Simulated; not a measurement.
# InAs (F-43m): optical mode 1, doublet against strain, fitted and tested on a withheld row

The database entry behind the starting cell differs from later determinations by our own check (about 0.4 % short), so it need not match the best structure at ambient conditions.

System: InAs (F-43m), 1 As and 1 In in the cell. From the study “InAs (F-43m): modes against biaxial strain in the (111) plane”.

Method: DFT r2SCAN, scalar-relativistic, plane waves, PAW; PAW set soft_1. Settings shared by all rows: cutoff 500 eV, Gaussian occupations, smearing width 0.01 eV. 1 further member of the series met a limit of time or did not converge and is missing. These are harmonic frequencies at zero temperature: anharmonic shifts, linewidths and thermal expansion are left out. The PAW files were made for PBE; the program adapts parts of them to the functional of the run, but their partial waves stay those of PBE, an approximation that was not tested in this session. Only the zone centre was solved, so an instability at another wavevector cannot show here. The k mesh is shifted off Γ, so the gap on the mesh misses a band edge that lies there. The shift also lowers the symmetry that the program can use, which splits degenerate modes slightly; labels are left out.

Optical modes are counted from below at rest and tracked from member to member by their patterns, and modes that stay within 0.3 cm⁻¹ of each other stand once; labels, where given, are those at rest; the edges not held and the atoms are relaxed in each cell; all runs use 12×12×12 k points and Gaussian smearing of 0.01 eV.

Computed values, one withheld:

```csv
strain (%),"optical mode 1, doublet (cm⁻¹)"
-3,222.94
-2,219.10
-1,214.84
0,210.18
1,?
2,199.96
3,194.43
4,188.67
```

What optical mode 1, doublet should the row at strain = 1 % hold? Fit a suitable law to the other rows.

**Law.** A mode that keeps its pattern shifts smoothly with strain, linearly at first; a cubic holds the slope and its change. In symbols, ω = c0 + c1 x + c2 x² + c3 x³, x in %, with optical mode 1, doublet in cm⁻¹.

**Fit.** Least squares on 7 rows gives c0 = 210.196, c1 = -4.8096, c2 = -0.16789 and c3 = 0.0062758.

```csv
strain (%),computed,fit,computed − fit
-3,222.94,222.944,-0.004
-2,219.10,219.093,0.007
-1,214.84,214.831,0.009
0,210.18,210.196,-0.016
2,199.96,199.955,0.005
3,194.43,194.426,0.004
4,188.67,188.673,-0.003
```

At zero strain the mode shifts by -4.81 cm⁻¹, or -2.29 %, for each percent of strain.

**Prediction.** At strain = 1 % the law predicts 205.225 cm⁻¹. The computed value is 205.23 cm⁻¹, within one unit of its last digit of the prediction. The row lies between fitted rows, so this is an interpolation. The miss is of the size of the rounding of the printed values.

Measured cost of this study's runs, whether or not they are used above (r2SCAN, InAs, 2 atoms, cutoff 500 eV), all on 4 threads of Arm Neoverse V2, shared host:

| run | k-mesh | runs | wall time |
| --- | --- | --- | --- |
| cell relaxation | 10×10×10 | 1 | 15 s |
| cell relaxation | 12×12×12 | 8 | 23 to 54 s each |
| DFPT phonons | 12×12×12 | 8 | 1.9 to 2.1 min each |

[Logs are printed without paths, hosts, clocks, repeated set-up lines and the standing remarks that a program may print on its own settings, such as how far it seeks lower states.]

[Hosts, paths, dates, database ids (printed as entryN), source tags and the programs' standing remarks are cut or masked in the printed files.]
